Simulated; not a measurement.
# Starting-point dependence of the GW gap of KNbO3 (P4mm), part 2 of 2

How much of the starting functional survives in the G0W0 gap of KNbO3 (P4mm)?

G0W0 on several functionals, plane waves, PAW. Known limits of the many-body steps: not at the basis limit; no spin-orbit coupling; coarse k mesh.

So far. Step 2 (G0W0 on LDA): The gap on the mesh goes from 1.50 eV to 2.90 eV, a correction of +1.39 eV. Between the two edge states, bare exchange in place of the xc potential would open the gap by 10.87 eV, and correlation takes back 9.48 eV.

In doubt: masses and optical values from hybrid runs of this build are listed as unsure (steps 3, 4), which bears on the screening that GW takes from such a start.

**3. G0W0 on HSE06**

The same correction from a different start measures what one shot leaves open.

This step: G0W0 on HSE06, plane waves, PAW.

Input file input.yaml:

```yaml
crystal:
  lattice:
    - [3.996, 0.0, 0.0]
    - [0.0, 3.996, 0.0]
    - [0.0, 0.0, 4.063]
  atoms:
    - { symbol: K, position: [0.0, 0.0, 0.018] }
    - { symbol: Nb, position: [0.5, 0.5, 0.5] }
    - { symbol: O, position: [0.5, 0.5, 0.044] }
    - { symbol: O, position: [0.5, 0.0, 0.54] }
    - { symbol: O, position: [0.0, 0.5, 0.54] }
kpoints:
  mp_grid: { grid: [4, 4, 4] }
hamiltonian:
  xc: hse06
scf:
  occupations: { method: fixed }
gw:
  n_empty_bands: 513
  ecut_chi: 230.0
  qp_bands: [v2, c2]
  qp_kpoints: band_edges
  screening: { model: contour_deformation }
```

On the command line:

```bash
$ dft run input.yaml --threads 2 --pin off --max-ram 92160MiB --backend cuda --events-out ev --progress --plain --runs-dir out --devices 1 --max-vram 13GiB  # rebuilt from the run's record
```

Numbers of over 12 decimals in the logs are rounded to 6 here.

The program printed:

```text
GPUs: using 1 of 1 available (devices: 1).
[...]
davidson cushion auto → on  (no smearing: the cushion is to keep the highest requested band from converging to the state above it; pin scf.eigensolver.cushion to override)
[...]
GPU FFT provider: cuFFT
GPU libraries: cuBLAS 13.8.2, cuFFT 12.4.0, cuSOLVER 12.3.4
Crystal: 5 atoms, lattice volume = 64.878 Å³
Basis set: ecut = 420 eV, 1277 PW (Γ)
Bands: 25, of which v1, the nominal top of the filled ones, is band 20 counted from 1 (19 counted from 0)
Symmetry: 8 space group operations
[...]
k-points: 18 of 64 (time reversal used)
[...]
GPU buffer pool allocated for 21870 grid points (all kernels)
[...]
SCF iter   1: F=—  HF=-7797.551203 eV  |F-HF|=—  |Δ(HF+E_count)|=         —  Δρ=1.44e-3  dr2=8.37e-4  ethr=1.77e-3  ⟨swp⟩=7.7  Hψ=2089  notcnv=0
[...]
SCF iter   3: F=-7797.552840 eV  HF=-7797.552854 eV  |F-HF|=1.44e-5  |Δ(HF+E_count)|=   2.69e-5  Δρ=5.29e-4  dr2=1.23e-4  ethr=1.61e-6  ⟨swp⟩=3.5  Hψ=1154  notcnv=0  defer=1
SCF 1 stopped early in 3 iterations: F = -7797.552840 eV  dr2 = 1.23e-4
[...]
GPU FFT provider: cuFFT
GPU libraries: cuBLAS 13.8.2, cuFFT 12.4.0, cuSOLVER 12.3.4
[...]
GPU buffer pool allocated for 21870 grid points (all kernels)
[...]
Free energy (F): -7799.864987 eV
Frozen-core exchange: fock
[...]
Internal energy: -7799.864987 eV  (E = F + TS)
E sigma→0 (E₀):  -7799.864987 eV
Fermi energy:    7.269411 eV
[...]
--- Band table (eV; the first three rows and the last of 18) ---
  k-point 0: bands = [... 16 lower, 5.9916, 6.0970, 6.3686, 6.3686, 10.1293, 10.7912]
  k-point 1: bands = [... 16 lower, 5.4292, 5.7762, 6.3815, 6.3815, 10.1840, 11.8888]
  k-point 2: bands = [... 16 lower, 5.0492, 5.5742, 6.3677, 6.3677, 10.2402, 12.9955]
  k-point 17: bands = [... 16 lower, 3.0533, 7.0339, 7.0339, 7.2694, 14.1267, 14.1267]
  guard bands above this table: 3 of the run's 25 bands. The solve was not asked for them (output.publish_guard_bands: true or output.eigenvalues: true publishes all)
[...]
0    19      6.3686   -25.7259     3.8552   -21.8148  0.7569     6.3126     6.3127  root
     0    20      6.3686   -25.7259     3.8552   -21.8148  0.7569     6.3126     6.3127  root
     0    21     10.1293   -12.1058    -4.8647   -17.3276  0.8090    10.4877    10.4865  root
     0    22     10.7912   -12.8413    -4.5893   -17.8630  0.8038    11.2252    11.2235  root
     1    19      6.3815   -25.9585     3.8632   -22.0365  0.7589     6.3227     6.3228  root
     1    20      6.3815   -25.9585     3.8632   -22.0365  0.7589     6.3227     6.3228  root
     1    21     10.1840   -12.1877    -4.8984   -17.4443  0.8080    10.5434    10.5421  root
     1    22     11.8888   -13.7034    -4.7859   -18.9540  0.7897    12.3559    12.3534  root
[...]
17    19      7.0339   -25.9973     3.9741   -21.9893  0.7555     6.9999     7.0000  root
    17    20      7.2694   -26.0721     4.0129   -22.0618  0.7532     7.2721     7.2721  root
    17    21     14.1267   -14.5443    -5.7884   -20.7539  0.7521    14.5514    14.5480  root
    17    22     14.1267   -14.5443    -5.7884   -20.7539  0.7521    14.5514    14.5480  root
```

Run time: 57 s. Hardware: 1 × NVIDIA H100 80GB HBM3 (shared by 6 runs) with 2 threads of AMD EPYC 7R13 (Zen 3), shared host; peak memory 2.3 GiB.

This step gave:

```
bands summed                                 : 533
RPA ε∞ on this mesh (eigenvalues)            : 3.871, 4.363, 4.363
plane waves in the screening matrix          : 487
q-points in the mesh                         : 64
G0W0 gap on the mesh                         : 3.214 eV
k of the valence top                         : -0.5, -0.5, -0.5
k of the conduction bottom                   : 0, 0, 0
starting gap on the mesh                     : 2.860 eV
Z at the valence top                         : 0.7532
Z at the conduction bottom                   : 0.8090
least direct G0W0 gap on the computed points : 4.174 eV
```

Against the run with 4×4×4 mesh, 513 empty bands, screening to 230 eV on LDA, the gap moves by +0.32 eV, while the start moved by +1.36 eV.

**4. G0W0 on PBE0**

This step: G0W0 on PBE0, plane waves, PAW.

input.yaml: that of step 3 with these lines changed.

```diff
@@ -14,3 +14,3 @@
 hamiltonian:
-  xc: hse06
+  xc: pbe0
 scf:
```

The program printed:

```text
GPUs: using 1 of 1 available (devices: 1).
[...]
GPU FFT provider: cuFFT
GPU libraries: cuBLAS 13.8.2, cuFFT 12.4.0, cuSOLVER 12.3.4
Crystal: 5 atoms, lattice volume = 64.878 Å³
Basis set: ecut = 420 eV, 1277 PW (Γ)
Bands: 25, of which v1, the nominal top of the filled ones, is band 20 counted from 1 (19 counted from 0)
Symmetry: 8 space group operations
[...]
k-points: 18 of 64 (time reversal used)
[...]
1    21     10.5322   -12.1649    -4.7855   -17.0564  0.8199    10.6383    10.6382  root
     1    22     12.2607   -13.6728    -4.6639   -18.5407  0.8033    12.4650    12.4646  root
[...]
17    19      6.6372   -26.0008     3.8232   -22.3955  0.7702     6.8545     6.8550  root
    17    20      6.8730   -26.0771     3.8623   -22.4698  0.7681     7.1274     7.1281  root
    17    21     14.5201   -14.5318    -5.6049   -20.3260  0.7704    14.7099    14.7094  root
    17    22     14.5201   -14.5318    -5.6049   -20.3260  0.7704    14.7099    14.7094  root
[key lines of the parts left out:]
Free energy (F): -7800.035342 eV
Fermi energy:    6.873047 eV
```

It took 53 s on 1 × NVIDIA H100 80GB HBM3 (shared by 6 runs) with 2 threads; peak memory 2.2 GiB.

Numbers from this step:

```yaml
bands_summed: 533
rpa_eps_infinity_on_this_mesh_eigenvalues: 3.644, 4.038, 4.038
plane_waves_in_the_screening_matrix: 487
g0w0_gap_on_the_mesh: 3.454 eV
k_of_the_valence_top: -0.5, -0.5, -0.5
k_of_the_conduction_bottom: 0, 0, 0
starting_gap_on_the_mesh: 3.604 eV
least_direct_g0w0_gap_on_the_computed_points: 4.417 eV
```

Against the run with 4×4×4 mesh, 513 empty bands, screening to 230 eV on HSE06, the gap moves by +0.24 eV, while the start moved by +0.74 eV.

**5. Side by side**

All on the 4×4×4 mesh with 513 empty bands and screening to 230 eV. Times are wall times on 1 × NVIDIA H100 80GB HBM3 (shared by 6 runs) with 2 threads of AMD EPYC 7R13 (Zen 3), shared host, good to a factor of about two.

```
start  starting gap (eV)  shift (eV)  G0W0 gap (eV)  RPA ε∞ (harmonic mean)  Z (valence, conduction)  time
  LDA               1.50       +1.39           2.90                    5.75               0.71, 0.77  25 s
HSE06               2.86       +0.35           3.21                    4.19               0.75, 0.81  57 s
 PBE0               3.60       −0.15           3.45                    3.90               0.77, 0.82  53 s
```

How the two edges are built up, in eV (the quasiparticle level is the starting level plus Σx plus Σc less Vxc):

| run | edge | start | Σx | Σc | Vxc | Z | QP |
| --- | --- | --- | --- | --- | --- | --- | --- |
| LDA | valence top | 7.94 | -25.93 | 4.37 | -21.07 | 0.71 | 7.47 |
| LDA | conduction bottom | 9.45 | -12.48 | -5.10 | -18.50 | 0.77 | 10.36 |
| HSE06 | valence top | 7.27 | -26.07 | 4.01 | -22.06 | 0.75 | 7.27 |
| HSE06 | conduction bottom | 10.13 | -12.11 | -4.86 | -17.33 | 0.81 | 10.49 |
| PBE0 | valence top | 6.87 | -26.08 | 3.86 | -22.47 | 0.77 | 7.13 |
| PBE0 | conduction bottom | 10.48 | -12.08 | -4.75 | -16.94 | 0.82 | 10.58 |

For a hybrid start, Vxc holds its share of exact exchange.

**6. Results**

```json
{
 "G0W0@LDA": "2.90 eV (start 1.50 eV)",
 "G0W0@HSE06": "3.21 eV (start 2.86 eV)",
 "G0W0@PBE0": "3.45 eV (start 3.60 eV)",
 "known limits": "not at the basis limit; no spin-orbit coupling; coarse k mesh"
}
```

The starting gaps span 2.10 eV and the G0W0 gaps 0.56 eV. Between LDA and PBE0, 0.56 eV of the 2.10 eV survives, 27 %. PBE0 screens less than LDA (ε∞ 3.90 against 5.75). Of the 0.56 eV by which its G0W0 gap is higher, the correlation part gives +0.86 eV, and exchange with the one-particle terms, which follow the orbitals, −0.30 eV. On PBE0 the correction is negative: that start lies above its own G0W0 value. The smallest correction, −0.15 eV, is on PBE0, the start nearest to reproducing itself. Bands and cutoff are finite, so the gap is not at the basis limit. The miss can reach some tenths of an eV and take either sign; the mesh is an error of its own. The 4×4×4 mesh is coarse for this cell (its supercell is 16 Å along the shortest edge). The RPA ε∞ on it, from the LDA start, is 5.02 and 6.20; such meshes misread the long-range screening, most where the gap is narrow. The program warns that the mesh is coarse for exact exchange, which bears on the hybrid start's gap. The many-body steps are scalar-relativistic: spin-orbit coupling is not in them.

[Paths, hosts, dates, memory and timing lines, banners, echoed tables and standing remarks are left out of the program output.]

[Logs are printed without paths, hosts, clocks, repeated set-up lines and the standing remarks that a program may print on its own settings, such as how far it seeks lower states.]

[Runs of the session that timed out or met a known fault of the program may be left out.]

[Cells called generated may have been cut or substituted from an entry of the Crystallography Open Database or the Materials Project.]

[Hosts, paths, dates, database ids (printed as entryN), source tags and the programs' standing remarks are cut or masked in the printed files.]
